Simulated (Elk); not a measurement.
# Which kernel shows the exciton? All-electron spectra of Ca2Sn (Fm-3m)

Wanted: ε₂ and ε(0) of Ca2Sn (Fm-3m) at five levels, with cost.

Program: Elk 11.2.3 (patched build). Level of theory: PBEsol with a scissors shift, linear response and BSE, all-electron APW+lo. Results are calculated unless marked as measured.

### 1. The structure

It takes space group Fm-3m (No. 225, cubic). Conventional cell: a = 7.561 Å, b = 7.561 Å, c = 7.561 Å, α = 90.00°, β = 90.00°, γ = 90.00°. Ca has 4 Sn at 3.27 Å nearest. Nearest to Sn lie 8 Ca at 3.27 Å. Farther neighbours are not listed.

The cell and positions are those that the Materials Project relaxed with its own functionals (PBE, PBE+U or r2SCAN), kept fixed.

### 2. Ground state

Input file elk.in:

```
tasks
  0

xctype
  22

rgkmax
  8.5

gmaxvr
  18.0

lmaxapw
  10

lmaxo
  8

nxlo
  2

lorbcnd
  .true.

autolinengy
  .true.

tshift
  .false.

ngridk
  6 6 6

swidth
  0.0005

maxscl
  80

sppath
  './'

avec
  0.0000000000 7.1441679311 7.1441679311
  7.1441679311 0.0000000000 7.1441679311
  7.1441679311 7.1441679311 0.0000000000

atoms
  2
  'Ca.in'
  2
  0.7500000000 0.7500000000 0.7500000000
  0.2500000000 0.2500000000 0.2500000000
  'Sn.in'
  1
  0.0000000000 0.0000000000 0.0000000000
```

Started as:

```console
OMP_NUM_THREADS=4 elk > log
```

Numbers of over 12 decimals in the logs are rounded to 6 here.

Log:

```text
┌─────────────────────────┐
│ Elk code version 11.2.3 │
└─────────────────────────┘

All units are atomic (Hartree, Bohr, etc.)

┌─────────────────────────────────────────────────┐
│ Ground-state run starting from atomic densities │
└─────────────────────────────────────────────────┘

Lattice vectors :
   0.000000000       7.144167931       7.144167931
   7.144167931       0.000000000       7.144167931
   7.144167931       7.144167931       0.000000000

Reciprocal lattice vectors :
 -0.4397422742      0.4397422742      0.4397422742
  0.4397422742     -0.4397422742      0.4397422742
  0.4397422742      0.4397422742     -0.4397422742

Unit cell volume      :    729.2643091
Brillouin zone volume :   0.3401376022

Muffin-tin inner radius fraction :   0.1000000000E-01

Nuclei treated as point charges

Species : 1 (Ca)
 parameters loaded from : Ca.in
 name : calcium
 nuclear charge    :   -20.00000000
 electronic charge :    20.00000000
 atomic mass :    73057.72475
 muffin-tin radius :    2.400000000
 number of radial points in muffin-tin :    993
 inner part over the whole radius :   0.9970789793E-02
 number on inner part of muffin-tin    :    698
 approximate nuclear radius :   0.6614485811E-04
 number of mesh points to nuclear radius :    321
 atomic positions (lattice), magnetic fields (Cartesian) :
  1 :  -0.25000000 -0.25000000 -0.25000000    0.00000000  0.00000000  0.00000000
  2 :   0.25000000  0.25000000  0.25000000    0.00000000  0.00000000  0.00000000

Species : 2 (Sn)
 parameters loaded from : Sn.in
 name : tin
 nuclear charge    :   -50.00000000
 electronic charge :    50.00000000
 atomic mass :    216395.0922
 muffin-tin radius :    2.600000000
 number of radial points in muffin-tin :   1193
 inner part over the whole radius :   0.9914297220E-02
 number on inner part of muffin-tin    :    850
 approximate nuclear radius :   0.8828114845E-04
 number of mesh points to nuclear radius :    428
 atomic positions (lattice), magnetic fields (Cartesian) :
  1 :   0.00000000  0.00000000  0.00000000    0.00000000  0.00000000  0.00000000

Total number of atoms per unit cell :    3
Total muffin-tin volume :    189.4338482
 ratio of muffin-tin to unit cell volume :   0.2597602075

Spin treatment :
 spin-unpolarised

Number of Bravais lattice symmetries :   48
Number of crystal symmetries         :   48
Crystal has inversion symmetry
Real symmetric eigensolver will be used

k-point grid :      6     6     6
k-point offset :    0.000000000       0.000000000       0.000000000
k-point set is reduced with full crystal symmetry group
Total number of k-points :       16

Muffin-tin radius times maximum |G+k| :    8.500000000
 using average radius
Maximum |G+k| for APW functions       :    3.445945946
Maximum (1/2)|G+k|²                   :    5.937271731
Maximum |G| for potential and density :    18.00000000
[...]
electron kinetic            :      7870.3839735220
 core electron kinetic       :      7543.9624810785
 Coulomb                     :     -15173.198500793
 Coulomb potential           :     -12089.595077092
 nuclear-nuclear             :     -672.21176832032
 electron-nuclear            :     -16923.350688979
 Hartree                     :      2422.3639565058
 Madelung                    :     -9128.4009622475
 xc potential                :     -313.88853491394
 exchange                    :     -228.27002984212
 correlation                 :     -4.922194
 electron entropic           :    -0.11850053965289E-11
 total energy                :     -7536.0067513471

Difference between fixed linearisation and Fermi energies (dlefe) :  -0.8545966716E-01

Density of states at Fermi energy :   0.2000372913E-06
 (states/Hartree/unit cell)

Estimated indirect band gap :   0.4415673415E-01
 from k-point 4 to k-point 13
Estimated direct band gap   :   0.4629118048E-01
 at k-point 13

Charges :
 core                        :    50.00000000
 valence                     :    40.00000000
 interstitial                :    5.344540577
 muffin-tins (core leakage)
  species : 1 (Ca)
   atom 1                    :    18.09248712     ( -0.1985538045E-06)
   atom 2                    :    18.09248712     ( -0.1985538045E-06)
  species : 2 (Sn)
   atom 1                    :    48.47048519     (  0.6912485929E-04)
 total in muffin-tins        :    84.65545942
 total calculated charge     :    89.99994519
 total charge                :    90.00000000
 error                       :   0.5480912714E-04

[... loops left out ...]

┌──────────────────┐
│ Loop number : 15 │
└──────────────────┘

Energies :
 Fermi                       :     0.125101
 sum of occupied eigenvalues :     -4526.3938241058
 electron kinetic            :      7870.9898622691
 core electron kinetic       :      7544.0919807619
 Coulomb                     :     -15173.341299165
 Coulomb potential           :     -12091.365778675
 nuclear-nuclear             :     -672.21176832032
 electron-nuclear            :     -16921.817722288
 Hartree                     :      2420.6881914434
 Madelung                    :     -9127.6584098278
 xc potential                :     -306.01790769968
 exchange                    :     -228.24411107632
 correlation                 :     -4.923370
 electron entropic           :    -0.11904814887640E-11
 total energy                :     -7535.5189179123

Difference between fixed linearisation and Fermi energies (dlefe) :  -0.8552685502E-01

Density of states at Fermi energy :   0.2020148293E-06
 (states/Hartree/unit cell)

Estimated indirect band gap :   0.2329341416E-01
 from k-point 4 to k-point 13
Estimated direct band gap   :   0.2561339646E-01
 at k-point 13

Charges :
 core                        :    50.00000000
 valence                     :    40.00000000
 interstitial                :    5.473007876
 muffin-tins (core leakage)
  species : 1 (Ca)
   atom 1                    :    18.12496359     ( -0.1985757194E-06)
   atom 2                    :    18.12496359     ( -0.1985757194E-06)
  species : 2 (Sn)
   atom 1                    :    48.27706493     (  0.6713351359E-04)
 total in muffin-tins        :    84.52699212
 total calculated charge     :    89.99994597
 total charge                :    90.00000000
 error                       :   0.5402884244E-04

┌──────────────────────────────┐
│ Self-consistent loop stopped │
└──────────────────────────────┘

Wrote STATE.OUT
```

It took 29 s on 4 threads of Arm Neoverse V1, shared host; peak memory 0.34 GiB.

Gap 0.63 eV, least direct gap 0.70 eV on this mesh.

### 3. TB09 potential

The TB09 potential is fitted to give wider gaps than a GGA at the cost of a density functional; the difference of the two least direct gaps sets the scissors shift.

Edit elk.in of step 2 so:

```diff
@@ -4,3 +4,3 @@
 xctype
-  22
+  100 208 12
 
@@ -18,9 +18,3 @@
 
-nxlo
-  2
-
 lorbcnd
-  .true.
-
-autolinengy
   .true.
@@ -37,3 +31,12 @@
 maxscl
-  80
+  35
+
+mixtype
+  3
+
+epspot
+  1.e-5
+
+epsengy
+  1.0
```

Started as:

```console
OMP_NUM_THREADS=4 elk > log
```

Log:

```text
┌─────────────────────────┐
│ Elk code version 11.2.3 │
└─────────────────────────┘

All units are atomic (Hartree, Bohr, etc.)

┌─────────────────────────────────────────────────┐
│ Ground-state run starting from atomic densities │
└─────────────────────────────────────────────────┘

Lattice vectors :
   0.000000000       7.144167931       7.144167931
   7.144167931       0.000000000       7.144167931
   7.144167931       7.144167931       0.000000000

Reciprocal lattice vectors :
 -0.4397422742      0.4397422742      0.4397422742
[...]
muffin-tins (core leakage)
  species : 1 (Ca)
   atom 1                    :    18.16334138     ( -0.2007943252E-06)
   atom 2                    :    18.16334138     ( -0.2007943252E-06)
  species : 2 (Sn)
   atom 1                    :    48.31317220     (  0.6457298809E-04)
 total in muffin-tins        :    84.63985497
 total calculated charge     :    89.99994661
 total charge                :    90.00000000
 error                       :   0.5339029714E-04

Tran-Blaha '09 constant c :    1.118785393

┌──────────────────────────────┐
│ Self-consistent loop stopped │
└──────────────────────────────┘

Wrote STATE.OUT
[key lines of the parts left out:]
total energy                :     -7302.0792141085
```

The job ended after 1.8 min (4 threads; peak memory 0.4 GiB).

Gap 1.02 eV, least direct gap 1.04 eV on this mesh. The potential's own target was not met, but the gap had settled. The shift taken is 0.345 eV.

### 4. Shifted mesh for spectra

Spectra converge faster on a mesh shifted off the symmetry points, so the states are solved again there.

Edit elk.in of step 3 so:

```diff
@@ -4,3 +4,3 @@
 xctype
-  100 208 12
+  22
 
@@ -18,3 +18,9 @@
 
+nxlo
+  2
+
 lorbcnd
+  .true.
+
+autolinengy
   .true.
@@ -25,3 +31,3 @@
 ngridk
-  6 6 6
+  2 2 2
 
@@ -31,12 +37,9 @@
 maxscl
-  35
+  80
 
-mixtype
-  3
+vkloff
+  0.05 0.15 0.25
 
-epspot
-  1.e-5
-
-epsengy
-  1.0
+nempty
+  10
```

Started as:

```console
OMP_NUM_THREADS=4 elk > log
```

Log:

```text
┌─────────────────────────┐
│ Elk code version 11.2.3 │
└─────────────────────────┘

All units are atomic (Hartree, Bohr, etc.)

┌─────────────────────────────────────────────────┐
│ Ground-state run starting from atomic densities │
└─────────────────────────────────────────────────┘

Lattice vectors :
   0.000000000       7.144167931       7.144167931
   7.144167931       0.000000000       7.144167931
   7.144167931       7.144167931       0.000000000

Reciprocal lattice vectors :
 -0.4397422742      0.4397422742      0.4397422742
[...]
interstitial                :    5.447050421
 muffin-tins (core leakage)
  species : 1 (Ca)
   atom 1                    :    18.13253319     ( -0.1985641713E-06)
   atom 2                    :    18.13253319     ( -0.1985641713E-06)
  species : 2 (Sn)
   atom 1                    :    48.28788321     (  0.6716375717E-04)
 total in muffin-tins        :    84.55294958
 total calculated charge     :    89.99994473
 total charge                :    90.00000000
 error                       :   0.5527118611E-04

┌──────────────────────────────┐
│ Self-consistent loop stopped │
└──────────────────────────────┘

Wrote STATE.OUT
[key lines of the parts left out:]
total energy                :     -7535.5060836223
```

It took 19 s on 4 threads; peak memory 0.34 GiB; 50 s of CPU time.

Gap 0.78 eV, least direct gap 0.86 eV on this mesh.

### 5. Independent particles

The simplest spectrum: a sum over transitions, no local fields.

Edit elk.in of step 4 so:

```diff
@@ -1,3 +1,4 @@
 tasks
-  0
+  120
+  121
 
@@ -33,8 +34,2 @@
 
-swidth
-  0.0005
-
-maxscl
-  80
-
 vkloff
@@ -44,2 +39,20 @@
   10
+
+swidth
+  0.00551
+
+scissor
+  0.01270
+
+gmaxrf
+  2.5
+
+wplot
+  200 100 0
+  0.0 0.3691
+
+optcomp
+  1 1
+  2 2
+  3 3
```

Started as:

```console
OMP_NUM_THREADS=4 elk > log
```

Log:

```text
┌─────────────────────────────────┐
│ Elk code version 11.2.3 started │
└─────────────────────────────────┘

Info(readinput): the functional depends on the density's gradient
 muffin-tin radial points multiplied by    2.00000
 (not where nrmtscf is given)

┌────────────────────┐
│ Current task : 120 │
└────────────────────┘

Info(genpmat): 1 of 8 k-points
Info(genpmat): 2 of 8 k-points
[... further progress lines ...]

Info(writepmat):
 momentum matrix elements written to file PMAT.OUT

┌────────────────────┐
│ Current task : 121 │
└────────────────────┘
Info(dielectric): 1 of 8 k-points
Info(dielectric): 2 of 8 k-points
[... further progress lines ...]

Info(dielectric):
 dielectric tensor written to EPSILON_ij.OUT
 optical conductivity written to SIGMA_ij.OUT
 for components
  i = 1, j = 1
  i = 2, j = 2
  i = 3, j = 3

┌──────────────────┐
│ Elk code stopped │
└──────────────────┘
```

Run time: 1.9 s. Hardware: 4 threads; peak memory 0.24 GiB.

ε(0) = 19.18, tallest peak 31.1 at 2.91 eV.

### 6. RPA with local fields

Local fields come in through the Hartree kernel.

Edit elk.in of step 5 so:

```diff
@@ -1,4 +1,3 @@
 tasks
-  120
-  121
+  320
 
@@ -47,3 +46,3 @@
 gmaxrf
-  2.5
+  1.5
 
@@ -57,2 +56,5 @@
   3 3
+
+fxctype
+  1
```

Started as:

```console
OMP_NUM_THREADS=4 elk > log
```

Log:

```text
┌─────────────────────────────────┐
│ Elk code version 11.2.3 started │
└─────────────────────────────────┘

Info(readinput): the functional depends on the density's gradient
 muffin-tin radial points multiplied by    2.00000
 (not where nrmtscf is given)

┌────────────────────┐
│ Current task : 320 │
└────────────────────┘
Info(tddftlr): 1 of 8 k-points
Info(tddftlr): 2 of 8 k-points
[... further progress lines ...]

Info(tddftlr):
 Dielectric tensor written to EPSILON_TDDFT_ij.OUT
 Inverse written to EPSINV_TDDFT_ij.OUT
 Macroscopic part written to EPSM_TDDFT_ij.OUT
 for components
  i = 1, j = 1
  i = 2, j = 2
  i = 3, j = 3

 Faraday angle parameters Δδ and Δβ written to FARADAY.OUT
 MOKE Kerr angle written to KERR_TDDFT.OUT
 Magnetic linear dichroism (MLD) spectrum written to MLD.OUT

 Note that the q-vector is zero and therefore the head of the
 tensor is a 3 × 3 matrix and the wings are 3 × ngrf matrices

┌──────────────────┐
│ Elk code stopped │
└──────────────────┘
```

It took 5.4 s on 4 threads; peak memory 0.29 GiB.

ε(0) = 15.47, tallest peak 28.1 at 2.96 eV.

### 7. Bootstrap kernel

The bootstrap kernel is long-ranged and tied to the screening, and can bind an exciton.

Edit elk.in of step 6 so:

```diff
@@ -58,3 +58,3 @@
 fxctype
-  1
+  210
```

Started as:

```console
OMP_NUM_THREADS=4 elk > log
```

Log:

```text
┌─────────────────────────────────┐
│ Elk code version 11.2.3 started │
└─────────────────────────────────┘

Info(readinput): the functional depends on the density's gradient
 muffin-tin radial points multiplied by    2.00000
 (not where nrmtscf is given)

┌────────────────────┐
│ Current task : 320 │
└────────────────────┘
Info(tddftlr): 1 of 8 k-points
Info(tddftlr): 2 of 8 k-points
[... further progress lines ...]

Info(tddftlr):
 Dielectric tensor written to EPSILON_TDDFT_ij.OUT
 Inverse written to EPSINV_TDDFT_ij.OUT
 Macroscopic part written to EPSM_TDDFT_ij.OUT
 for components
  i = 1, j = 1
  i = 2, j = 2
  i = 3, j = 3

 Faraday angle parameters Δδ and Δβ written to FARADAY.OUT
 MOKE Kerr angle written to KERR_TDDFT.OUT
 Magnetic linear dichroism (MLD) spectrum written to MLD.OUT

 Note that the q-vector is zero and therefore the head of the
 tensor is a 3 × 3 matrix and the wings are 3 × ngrf matrices

┌──────────────────┐
│ Elk code stopped │
└──────────────────┘
```

Run time: 5.8 s. Hardware: 4 threads; peak memory 0.29 GiB; 19 s of CPU time.

ε(0) = 16.09, tallest peak 28.2 at 2.96 eV.

### 8. Adiabatic LDA kernel

A local kernel lacks the 1/q² term that binds excitons in a solid.

Edit elk.in of step 7 so:

```diff
@@ -58,3 +58,3 @@
 fxctype
-  210
+  3
```

Started as:

```console
OMP_NUM_THREADS=4 elk > log
```

Log:

```text
┌─────────────────────────────────┐
│ Elk code version 11.2.3 started │
└─────────────────────────────────┘

Info(readinput): the functional depends on the density's gradient
 muffin-tin radial points multiplied by    2.00000
 (not where nrmtscf is given)

┌────────────────────┐
│ Current task : 320 │
└────────────────────┘
Info(tddftlr): 1 of 8 k-points
Info(tddftlr): 2 of 8 k-points
[... further progress lines ...]

Info(tddftlr):
 Dielectric tensor written to EPSILON_TDDFT_ij.OUT
 Inverse written to EPSINV_TDDFT_ij.OUT
 Macroscopic part written to EPSM_TDDFT_ij.OUT
 for components
  i = 1, j = 1
  i = 2, j = 2
  i = 3, j = 3

 Faraday angle parameters Δδ and Δβ written to FARADAY.OUT
 MOKE Kerr angle written to KERR_TDDFT.OUT
 Magnetic linear dichroism (MLD) spectrum written to MLD.OUT

 Note that the q-vector is zero and therefore the head of the
 tensor is a 3 × 3 matrix and the wings are 3 × ngrf matrices

┌──────────────────┐
│ Elk code stopped │
└──────────────────┘
```

It took 11 s on 4 threads; peak memory 0.29 GiB.

ε(0) = 16.58, tallest peak 29.7 at 2.96 eV.

### 9. Inverse dielectric matrix

The static inverse dielectric matrix screens the electron-hole attraction in the next steps.

Edit elk.in of step 8 so:

```diff
@@ -1,3 +1,3 @@
 tasks
-  320
+  180
 
@@ -46,3 +46,3 @@
 gmaxrf
-  1.5
+  2.5
 
@@ -56,5 +56,2 @@
   3 3
-
-fxctype
-  3
```

Started as:

```console
OMP_NUM_THREADS=4 elk > log
```

Log:

```text
┌─────────────────────────────────┐
│ Elk code version 11.2.3 started │
└─────────────────────────────────┘

Info(readinput): the functional depends on the density's gradient
 muffin-tin radial points multiplied by    2.00000
 (not where nrmtscf is given)

┌────────────────────┐
│ Current task : 180 │
└────────────────────┘

Info(epsinv): 1 of 3 q-points
Info(epsinv): 2 of 3 q-points
Info(epsinv): 3 of 3 q-points

Info(writeepsinv):
 inverse RPA dielectric function, ϵ⁻¹(G,G',q,w), written to EPSINV.OUT

┌──────────────────┐
│ Elk code stopped │
└──────────────────┘
```

Wall time 26 s (4 threads); peak memory 0.29 GiB; 100 s of CPU time.

### 10. BSE

Light makes an electron and a hole together. The Bethe-Salpeter equation adds their screened attraction and their exchange, in a window of bands around the gap.

Edit elk.in of step 9 so:

```diff
@@ -1,3 +1,5 @@
 tasks
-  180
+  185
+  186
+  187
 
@@ -57,2 +59,8 @@
 
+nvbse
+  4
+
+ncbse
+  4
+
 sppath
```

Started as:

```console
OMP_NUM_THREADS=4 elk > log
```

Log:

```text
┌─────────────────────────────────┐
│ Elk code version 11.2.3 started │
└─────────────────────────────────┘

Info(readinput): the functional depends on the density's gradient
 muffin-tin radial points multiplied by    2.00000
 (not where nrmtscf is given)

┌────────────────────┐
│ Current task : 185 │
└────────────────────┘

Info(writehmlbse): setting up BSE Hamiltonian matrix
Info(hmlxbse): 2 of 8 k-points
Info(hmlxbse): 1 of 8 k-points
[... further progress lines ...]

Info(writehmlbse): BSE Hamiltonian matrix written to HMLBSE.OUT

┌────────────────────┐
│ Current task : 186 │
└────────────────────┘
Info(writeevbse): diagonalising the BSE Hamiltonian matrix

Info(writeevbse):
 BSE eigenvectors and eigenvalues written to EVBSE.OUT
 BSE eigenvalues written to EIGVAL_BSE.OUT

┌────────────────────┐
│ Current task : 187 │
└────────────────────┘

Info(dielectric_bse):
 dielectric tensor written to EPSILON_BSE_ij.OUT
 for components
  i = 1, j = 1
  i = 2, j = 2
  i = 3, j = 3

┌──────────────────┐
│ Elk code stopped │
└──────────────────┘
```

Wall time 5.5 s (4 threads); peak memory 0.3 GiB.

ε(0) = 18.75, tallest peak 30.2 at 2.36 eV; lowest state 1.009 eV.

Broadening 0.15 eV; scissors 0.35 eV from TB09; shifted mesh; transition window only; mean of xx, yy and zz. Limits: finite bands, cutoff and mesh; coarse k mesh; exciton not shown settled in the k mesh. ε₂, BSE against photon energy; read off at these points:

| photon energy (eV) | ε₂, BSE |
| --- | --- |
| 0.000 | 0 |
| 0.250 | 0.628 |
| 0.500 | 1.66 |
| 0.750 | 4.64 |
| 1.000 | 18.4 |
| 1.105 | 22.4 |
| 1.250 | 16.8 |
| 1.500 | 8.13 |
| 1.750 | 11.4 |
| 2.000 | 25.2 |
| 2.250 | 27.5 |
| 2.360 | 30.2 |
| 2.500 | 25.0 |
| 2.750 | 18.7 |
| 3.000 | 15.7 |
| 3.250 | 6.72 |
| 3.500 | 3.69 |
| 3.750 | 2.34 |
| 4.000 | 2.25 |
| 4.250 | 3.27 |
| 4.500 | 4.19 |
| 4.750 | 2.81 |
| 5.000 | 0.995 |
| 5.250 | 0.549 |
| 5.500 | 0.406 |
| 5.750 | 0.285 |
| 6.000 | 0.222 |
| 6.250 | 0.196 |
| 6.500 | 0.228 |
| 6.750 | 0.405 |
| 7.000 | 0.202 |
| 7.250 | 0.139 |
| 7.500 | 0.176 |
| 7.750 | 0.219 |
| 8.000 | 0.159 |
| 8.250 | 0.123 |
| 8.500 | 0.140 |
| 8.750 | 0.217 |
| 9.000 | 0.363 |
| 9.250 | 0.206 |
| 9.500 | 0.0951 |
| 9.750 | 0.0546 |

(Continued in part 2 of 2.)

[Paths, hosts, dates, memory and timing lines, banners, echoed tables and standing remarks are left out of the program output.]

[Logs are printed without paths, hosts, clocks, repeated set-up lines and the standing remarks that a program may print on its own settings, such as how far it seeks lower states.]

[Runs of the session that timed out or met a known fault of the program may be left out.]

[Hosts, paths, dates, database ids (printed as entryN), source tags and the programs' standing remarks are cut or masked in the printed files.]
